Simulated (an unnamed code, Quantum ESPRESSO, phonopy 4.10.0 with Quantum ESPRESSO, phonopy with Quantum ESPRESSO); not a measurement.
# Gd2O3 (P-3m1): zone-centre modes from displaced atoms

Is this structure of Gd2O3 (P-3m1) stable at the zone centre?

Method: DFT PBEsol, scalar-relativistic, plane waves, PseudoDojo norm-conserving, 4f in core pseudopotentials (first level), in Quantum ESPRESSO 7.5.

## (1) The structure

It takes space group P-3m1 (No. 164, trigonal). Conventional cell: a = 3.729 Å, b = 3.729 Å, c = 5.894 Å, α = 90.00°, β = 90.00°, γ = 120.00°. Nearest to Gd lie 7 O at 2.24 to 2.60 Å. Nearest to O lie 6 Gd at 2.60 Å. O has 4 Gd at 2.24 to 2.34 Å nearest. Farther neighbours and most contacts between anions are not listed.

## (2) A first look

A cheap run with smearing and empty bands tells whether the crystal has a gap, which sets the smearing width and the k meshes later on.

This step: DFT PBEsol, scalar-relativistic, plane waves, norm-conserving pseudopotentials, 4f in core (unnamed code).

Contents of input.yaml:

```yaml
crystal:
  lattice:
    - [3.72852592, 0.0, 0.0]
    - [-1.86426296, 3.22899816, 0.0]
    - [0.0, 0.0, 5.89412876]
  atoms:
    - { symbol: Gd, position: [0.66666667, 0.33333333, 0.75212325] }
    - { symbol: Gd, position: [0.33333333, 0.66666667, 0.24787675] }
    - { symbol: O, position: [0.0, 0.0, 0.0] }
    - { symbol: O, position: [0.66666667, 0.33333333, 0.35431087] }
    - { symbol: O, position: [0.33333333, 0.66666667, 0.64568913] }
kpoints:
  mp_grid: { grid: [6, 6, 4] }
hamiltonian:
  xc: pbesol
  pseudopotentials:
    kind: nc
    paw: { Gd: "pseudopotentials/pbe/nc/lanthanide_3plus/Gd.nc.paw" }
scf:
  occupations: { method: gaussian, width: 0.1 }
output:
  forces: true
  stress: true
  eigenvalues: true
```

Started as:

```bash
$ dft run input.yaml --threads 4 --pin off --max-ram 9216MiB --backend cpu --events-out ev --progress --plain --runs-dir out
```

Numbers of over 12 decimals in the logs are rounded to 6 here.

Output:

```text
Warning: <dir> the record states the generating functional pbe (its physics header spells it `PBE`), which answers neither for hamiltonian.xc's functional nor for the pbesol family's — results may be inconsistent (PPs are generated against a specific XC)
Engine: dft, aarch64-unknown-linux-gnu
Pseudopotentials: kind: nc
Pseudopotential: Gd, nc, valence charge 11, recommended cutoff 707.496042 eV (normal), <dir>
Pseudopotential: O, nc, valence charge 6, recommended cutoff 1142.878222 eV (normal), O.nc.paw (PseudoDojo's, or run here from an input of PseudoDojo's: the run reads no file of this project's for it)
Functional definition: PBEsol
  exchange = pbesol_x
  correlation = pbesol_c
Crystal: 5 atoms, lattice volume = 70.962 Å³
Basis set: ecut = 1142.878222 eV, 6219 PW (Γ), exchange–correlation on 90×90×144 points (8 copies of the dense FFT grid, shifted against one another)
[...]
Σ components = -3616.067955   (vs F -3616.067955, Δ=0.00e0)
--- Forces (eV/Å), atoms counted from 1 ---
  atom   1  Gd     0.00000000    -0.00000000    -0.42403411
  atom   2  Gd     0.00000000     0.00000000     0.42403411
  atom   3  O     -0.00000000     0.00000000     0.00000000
  atom   4  O      0.00000000    -0.00000000    -0.05613051
  atom   5  O      0.00000000     0.00000000     0.05613051
  max |Σ_I F_I| component: 1.85e-16 eV/Å
--- Stress (GPa, compression-positive) ---
       -6.302856      -0.000000       0.000000
       -0.000000      -6.302856      -0.000000
        0.000000      -0.000000      -5.151105
  P = ⅓ Tr σ = -5.9189 GPa (-59.189 kbar)
--- Band table (eV; the first three rows and the last of 24) ---
  k-point 0: bands = [... 16 lower, 7.6369, 9.3671, 9.3671, 9.8226, 14.0950, 14.7289, 14.7289, 15.0781]
  k-point 1: bands = [... 16 lower, 8.0950, 9.3657, 9.3657, 9.3783, 14.7614, 14.9928, 14.9928, 15.2698]
  k-point 2: bands = [... 16 lower, 8.5683, 8.7963, 9.3720, 9.3720, 15.3059, 15.3483, 15.3483, 15.9158]
  k-point 23: bands = [... 16 lower, 8.4640, 9.1176, 9.1176, 9.2850, 14.6250, 15.1498, 16.5063, 16.5063]
[key lines of the parts left out:]
SCF converged after 9 iterations
Free energy (F): -3616.067955 eV
Fermi energy:    11.822764 eV
```

The job ended after 3.1 s (4 threads of Arm Neoverse V1, shared host; peak memory 0.59 GiB).

Worked out from the results:

```yaml
pressure: -5.919 GPa
gap_on_the_k_mesh: 4.002 eV
volume_per_atom: 14.19 Å³
```

A gap of 4.0 eV opens on this mesh, so the crystal is taken as an insulator; the start stands at -5.9 GPa.

## (3) The level's own cell, Quantum ESPRESSO PBEsol

A level has its own equilibrium cell, which is sought here. Plane waves with 4f in core potentials: the basis doesn't move with the atoms and converges with the cutoff.

This step: DFT PBEsol, scalar-relativistic, plane waves, PseudoDojo norm-conserving, 4f in core pseudopotentials (Quantum ESPRESSO 7.5).

Contents of relax.py:

```python
import os
import numpy as np
from ase.io import read, write
from ase.calculators.espresso import Espresso, EspressoProfile
from ase.constraints import FixSymmetry
from ase.optimize import BFGS
from ase.filters import FrechetCellFilter

def calculator(label):
    return Espresso(profile=EspressoProfile(command='mpirun -n 4 pw.x -nk 4', pseudo_dir=os.path.abspath('pseudo')), directory=label,
                    pseudopotentials={'Gd': 'Gd.upf', 'O': 'O.upf'}, kpts=(6, 6, 4),
                    input_data=dict(ecutwfc=88.0, ecutrho=352.0, occupations='smearing', smearing='gaussian', degauss=0.002, conv_thr=1e-10,
                                    mixing_beta=0.7, electron_maxstep=200, tprnfor=True, tstress=True, disk_io='none', input_dft='pbesol'))

atoms = read('POSCAR')
atoms.set_constraint(FixSymmetry(atoms, symprec=1e-3))
atoms.calc = calculator('relax')
opt = BFGS(FrechetCellFilter(atoms), trajectory='relax.traj')
if not opt.run(fmax=0.002, steps=80):
    raise RuntimeError('relaxation not converged')
print('cell', atoms.cell.cellpar().round(4), 'volume per atom', round(atoms.get_volume() / len(atoms), 4))
```

Contents of POSCAR:

```
Gd O 
 1.0000000000000000
     3.7285259200000000    0.0000000000000000    0.0000000000000000
    -1.8642629600000000    3.2289981600000002    0.0000000000000000
     0.0000000000000000    0.0000000000000000    5.8941287600000001
 Gd  O  
   2   3
Direct
  0.6666666700000000  0.3333333300000000  0.7521232500000000
  0.3333333300000000  0.6666666700000000  0.2478767500000000
  0.0000000000000000  0.0000000000000000  0.0000000000000000
  0.6666666700000000  0.3333333300000000  0.3543108700000001
  0.3333333300000000  0.6666666700000000  0.6456891299999999
```

Started as:

```bash
$ python relax.py
```

Output:

```text
[banners, grids, parts of the stress and lines that vanish by symmetry left out]
[clock times left out]
Step          Energy          fmax
BFGS:    0    -3616.207055        0.590596
BFGS:    1    -3616.223721        0.503771
BFGS:    2    -3616.254059        0.319133
BFGS:    3    -3616.257916        0.282662
[...]
BFGS:   12    -3616.265738        0.005020
BFGS:   13    -3616.265741        0.001430
cell [  3.6814   3.6814   5.81    90.      90.     120.    ] volume per atom 13.638
```

The steps of the relaxation:

```tsv
step	energy less that of the first step (eV)	largest force (eV/Å)	volume (Å³)
1	0.0000	0.4337	70.96
2	-0.0167	0.2633	70.63
3	-0.0470	0.3214	69.23
4	-0.0509	0.2850	69.00
5	-0.0584	0.0271	68.24
6	-0.0584	0.0236	68.26
7	-0.0585	0.0079	68.28
8	-0.0586	0.0078	68.26
9	-0.0586	0.0114	68.23
10	-0.0586	0.0139	68.20
11	-0.0586	0.0135	68.17
12	-0.0587	0.0087	68.16
13	-0.0587	0.0028	68.17
14	-0.0587	0.0015	68.19
```

```tsv
conventional cell, symmetrised	before	after	change
a (Å)	3.729	3.681	-1.3 %
b (Å)	3.729	3.681	-1.3 %
c (Å)	5.894	5.810	-1.4 %
volume (Å³/atom)	14.19	13.64	-3.9 %
```

The relaxed structure:

```cif
data_structure
_symmetry_space_group_name_H-M 'P 1'
_symmetry_Int_Tables_number 1
_cell_length_a 3.6814
_cell_length_b 3.6814
_cell_length_c 5.8100
_cell_angle_alpha 90.000
_cell_angle_beta 90.000
_cell_angle_gamma 120.000
_cell_volume 68.19
loop_
_atom_site_label
_atom_site_type_symbol
_atom_site_fract_x
_atom_site_fract_y
_atom_site_fract_z
_atom_site_occupancy
Gd1 Gd 0.66667 0.33333 0.75089 1
Gd2 Gd 0.33333 0.66667 0.24911 1
O3 O 0.00000 0.00000 0.00000 1
O4 O 0.66667 0.33333 0.35477 1
O5 O 0.33333 0.66667 0.64523 1
```

Worked out from the results:

| Item | Value |
| --- | --- |
| volume per atom | 13.64 Å³ |

The cutoff is raised for this step, since the stress converges more slowly than the forces and a low one would shrink the cell.

## (4) Forces on displaced atoms, Quantum ESPRESSO PBEsol (own cell)

At the zone centre all cells move alike, so single atoms of the unit cell are moved, by 0.01 Å along the few directions that symmetry leaves unlike.

Contents of forces.py:

```python
import os
import numpy as np
from ase.io import read, write
from ase.calculators.espresso import Espresso, EspressoProfile
from glob import glob

def calculator(label):
    return Espresso(profile=EspressoProfile(command='mpirun -n 4 pw.x -nk 4', pseudo_dir=os.path.abspath('pseudo')), directory=label,
                    pseudopotentials={'Gd': 'Gd.upf', 'O': 'O.upf'}, kpts=(6, 6, 4),
                    input_data=dict(ecutwfc=72.0, ecutrho=288.0, occupations='smearing', smearing='gaussian', degauss=0.002, conv_thr=1e-10,
                                    mixing_beta=0.7, electron_maxstep=200, tprnfor=True, tstress=False, disk_io='none', input_dft='pbesol'))

forces = []
for name in sorted(glob('POSCAR-*')):
    atoms = read(name, format='vasp')
    atoms.calc = calculator(name.replace('POSCAR', 'disp'))
    forces.append(atoms.get_forces())
    print(name, 'energy', round(atoms.get_potential_energy(), 6), 'eV  largest force', round(float(abs(forces[-1]).max()), 5), 'eV/A', flush=True)
np.save('forces.npy', np.array(forces))
```

Contents of POSCAR:

```
Gd O 
 1.0000000000000000
     3.6813645629383056    0.0000000000000000    0.0000000000000000
    -1.8406822814691530    3.1881552320963698    0.0000000000000000
     0.0000000000000000    0.0000000000000000    5.8099594000000012
 Gd  O  
   2   3
Direct
  0.6666666666666666  0.3333333333333334  0.7508906000000000
  0.3333333333333334  0.6666666666666667  0.2491094000000000
  0.0000000000000000  0.0000000000000000  0.0000000000000000
  0.6666666666666666  0.3333333333333334  0.3547657000000001
  0.3333333333333334  0.6666666666666667  0.6452343000000000
```

Contents of displace.py:

```python
import phonopy
from phonopy.interface.calculator import read_crystal_structure, write_supercells_with_displacements

cell, info = read_crystal_structure('POSCAR', interface_mode='vasp')
ph = phonopy.Phonopy(cell, supercell_matrix=[1, 1, 1], primitive_matrix='P')
ph.generate_displacements(distance=0.01)
write_supercells_with_displacements('vasp', ph.supercell, ph.supercells_with_displacements)
ph.save('phonopy_disp.yaml')
print(len(ph.supercells_with_displacements), 'displaced supercells of', len(ph.supercell), 'atoms')
```

Started as:

```bash
$ python displace.py
$ python forces.py
```

Output:

```text
POSCAR-001 energy -3616.237315 eV  largest force 0.12027 eV/A
POSCAR-002 energy -3616.237275 eV  largest force 0.12637 eV/A
POSCAR-003 energy -3616.237635 eV  largest force 0.06303 eV/A
POSCAR-004 energy -3616.237403 eV  largest force 0.08891 eV/A
POSCAR-005 energy -3616.237392 eV  largest force 0.08876 eV/A
```

The largest force components lie between 0.063 and 0.13 eV/Å.

## (5) From forces to phonons, Quantum ESPRESSO PBEsol (own cell)

Forces over shifts give the constants, symmetry fills in the rest, and the drift of the forces is removed so that the acoustic modes vanish at Γ.

Contents of phonons.py:

```python
import numpy as np
import phonopy

ph = phonopy.load('phonopy_disp.yaml', produce_fc=False, is_nac=False)
f = np.load('forces.npy')
ph.forces = f - f.mean(axis=1, keepdims=True)
ph.produce_force_constants()
ph.symmetrize_force_constants()
ph.run_qpoints([[0, 0, 0]])
print('THz', np.round(ph.qpoints.frequencies[0], 3))
ph.set_irreps([0, 0, 0], degeneracy_tolerance=0.05)
ph.show_irreps()
```

Started as:

```bash
$ python phonons.py
```

Output:

```text
THz [-0.    -0.    -0.     3.178  3.178  5.86   6.213  6.213  7.06  13.416
 13.416 13.812 14.341 14.772 14.772]

-------------------------------
  Irreducible representations
-------------------------------
q-point: [0. 0. 0.]
Point group: -3m
Point group at q-point: -3m

Original rotation matrices:

     1         2         3         4         5         6
 --------  --------  --------  --------  --------  --------
  1  0  0  -1  0  0   0 -1  0   0  1  0  -1  1  0   1 -1  0
  0  1  0   0 -1  0   1 -1  0  -1  1  0  -1  0  0   1  0  0
  0  0  1   0  0 -1   0  0  1   0  0 -1   0  0  1   0  0 -1

     7         8         9        10        11        12
 --------  --------  --------  --------  --------  --------
  0  1  0   0 -1  0   1 -1  0  -1  1  0  -1  0  0   1  0  0
  1  0  0  -1  0  0   0 -1  0   0  1  0  -1  1  0   1 -1  0
  0  0 -1   0  0  1   0  0 -1   0  0  1   0  0 -1   0  0  1

Transformation matrix:

 1.000  0.000  0.000
 0.000  1.000  0.000
 0.000  0.000  1.000

Rotation matrices after transformation matrix:

     E         i        C3        S6        C3        S6
 --------  --------  --------  --------  --------  --------
  1  0  0  -1  0  0   0 -1  0   0  1  0  -1  1  0   1 -1  0
  0  1  0   0 -1  0   1 -1  0  -1  1  0  -1  0  0   1  0  0
  0  0  1   0  0 -1   0  0  1   0  0 -1   0  0  1   0  0 -1

    C2'       sgd       C2'       sgd       C2'       sgd
 --------  --------  --------  --------  --------  --------
  0  1  0   0 -1  0   1 -1  0  -1  1  0  -1  0  0   1  0  0
  1  0  0  -1  0  0   0 -1  0   0  1  0  -1  1  0   1 -1  0
  0  0 -1   0  0  1   0  0 -1   0  0  1   0  0 -1   0  0  1

Character table:

  1 (  -0.000): Not found. Try adjusting tolerance value in IRREPS.
    ( 3,   0.0) ( 3, 180.0) ( 0,   0.0) ( 0,   0.0) ( 0,   0.0) ( 0,   0.0)
    ( 1, 180.0) ( 1,   0.0) ( 1, 180.0) ( 1,   0.0) ( 1, 180.0) ( 1,   0.0)

  4 (   3.178): Eg
    ( 2,   0.0) ( 2,   0.0) ( 1, 180.0) ( 1, 180.0) ( 1, 180.0) ( 1, 180.0)
    ( 0,   0.0) ( 0,   0.0) ( 0,   0.0) ( 0,   0.0) ( 0,   0.0) ( 0,   0.0)

  6 (   5.860): A1g
    ( 1,   0.0) ( 1,   0.0) ( 1,   0.0) ( 1,   0.0) ( 1,   0.0) ( 1,   0.0)
    ( 1,   0.0) ( 1,   0.0) ( 1,   0.0) ( 1,   0.0) ( 1,   0.0) ( 1,   0.0)

  7 (   6.213): Eu
    ( 2,   0.0) ( 2, 180.0) ( 1, 180.0) ( 1,   0.0) ( 1, 180.0) ( 1,   0.0)
    ( 0,   0.0) ( 0,   0.0) ( 0,   0.0) ( 0,   0.0) ( 0,   0.0) ( 0,   0.0)

  9 (   7.060): A2u
    ( 1,   0.0) ( 1, 180.0) ( 1,   0.0) ( 1, 180.0) ( 1,   0.0) ( 1, 180.0)
    ( 1, 180.0) ( 1,   0.0) ( 1, 180.0) ( 1,   0.0) ( 1, 180.0) ( 1,   0.0)

 10 (  13.416): Eu
    ( 2,   0.0) ( 2, 180.0) ( 1, 180.0) ( 1,   0.0) ( 1, 180.0) ( 1,   0.0)
    ( 0,   0.0) ( 0,   0.0) ( 0,   0.0) ( 0,   0.0) ( 0,   0.0) ( 0,   0.0)

 12 (  13.812): A1g
    ( 1,   0.0) ( 1,   0.0) ( 1,   0.0) ( 1,   0.0) ( 1,   0.0) ( 1,   0.0)
    ( 1,   0.0) ( 1,   0.0) ( 1,   0.0) ( 1,   0.0) ( 1,   0.0) ( 1,   0.0)

 13 (  14.341): A2u
    ( 1,   0.0) ( 1, 180.0) ( 1,   0.0) ( 1, 180.0) ( 1,   0.0) ( 1, 180.0)
    ( 1, 180.0) ( 1,   0.0) ( 1, 180.0) ( 1,   0.0) ( 1, 180.0) ( 1,   0.0)

 14 (  14.772): Eg
    ( 2,   0.0) ( 2,   0.0) ( 1, 180.0) ( 1, 180.0) ( 1, 180.0) ( 1, 180.0)
    ( 0,   0.0) ( 0,   0.0) ( 0,   0.0) ( 0,   0.0) ( 0,   0.0) ( 0,   0.0)
```

Numbers from this step:

* highest optical zone-centre mode (no LO-TO term): 492.8 cm⁻¹
* lowest optical zone-centre mode: 106 cm⁻¹

No LO-TO term; unit eigenvectors of the mass-weighted matrix. Modes at Γ, with each element's share of the kinetic energy:

```tsv
mode	frequency (cm⁻¹)	Gd %	O %
1	0.0	87	13
2	0.0	87	13
3	0.0	87	13
4	106.0	97	3
5	106.0	97	3
6	195.5	98	2
7	207.2	8	92
8	207.2	8	92
9	235.5	12	88
10	447.5	5	95
11	447.5	5	95
12	460.7	2	98
13	478.4	1	99
14	492.8	3	97
15	492.8	3	97
```

Displacements in mode 4 (106.0 cm⁻¹), the largest set to 1:
```
Gd1  1.00  0.00  0.00
Gd2 -1.00  0.00  0.00
O3   0.00  0.00  0.00
O4  -0.51  0.00  0.00
O5   0.51  0.00  0.00
```

Displacements in mode 12 (460.7 cm⁻¹), the largest set to 1:
```
Gd1  0.00  0.00  0.05
Gd2  0.00  0.00 -0.05
O3   0.00  0.00  0.00
O4   0.00  0.00  1.00
O5   0.00  0.00 -1.00
```

The lowest optical mode at Γ lies at 106 cm⁻¹.

## (6) Summary of results

```json
{
  "space group after relaxation": "P-3m1",
  "highest optical zone-centre mode (no LO-TO term) (first level)": "492.8 cm⁻¹"
}
```

In words: With Quantum ESPRESSO PBEsol the optical modes of Gd2O3 at the zone centre run from 106 to 493 cm⁻¹, so it is stable at Γ. Without the LO-TO term the highest polar mode is the transverse one. No LO-TO term was added to the displaced-cell results, so polar modes near Γ lack their splitting. These are harmonic frequencies at zero temperature: anharmonic shifts and linewidths and thermal expansion are left out. Spin-orbit coupling is left out, which can matter for the heavy elements here. The 4f electrons are frozen in the core as for a trivalent ion, in files made for PBE, so their moments and any magnetic order are left out. The structure comes from a database and need not be the phase that is stable at ambient conditions.

[Host names and launcher messages were left out of these logs when they were recorded.]

[Logs are printed without paths, hosts, clocks, repeated set-up lines and the standing remarks that a program may print on its own settings, such as how far it seeks lower states.]

[Hosts, paths, dates, database ids (printed as entryN), source tags and the programs' standing remarks are cut or masked in the printed files.]
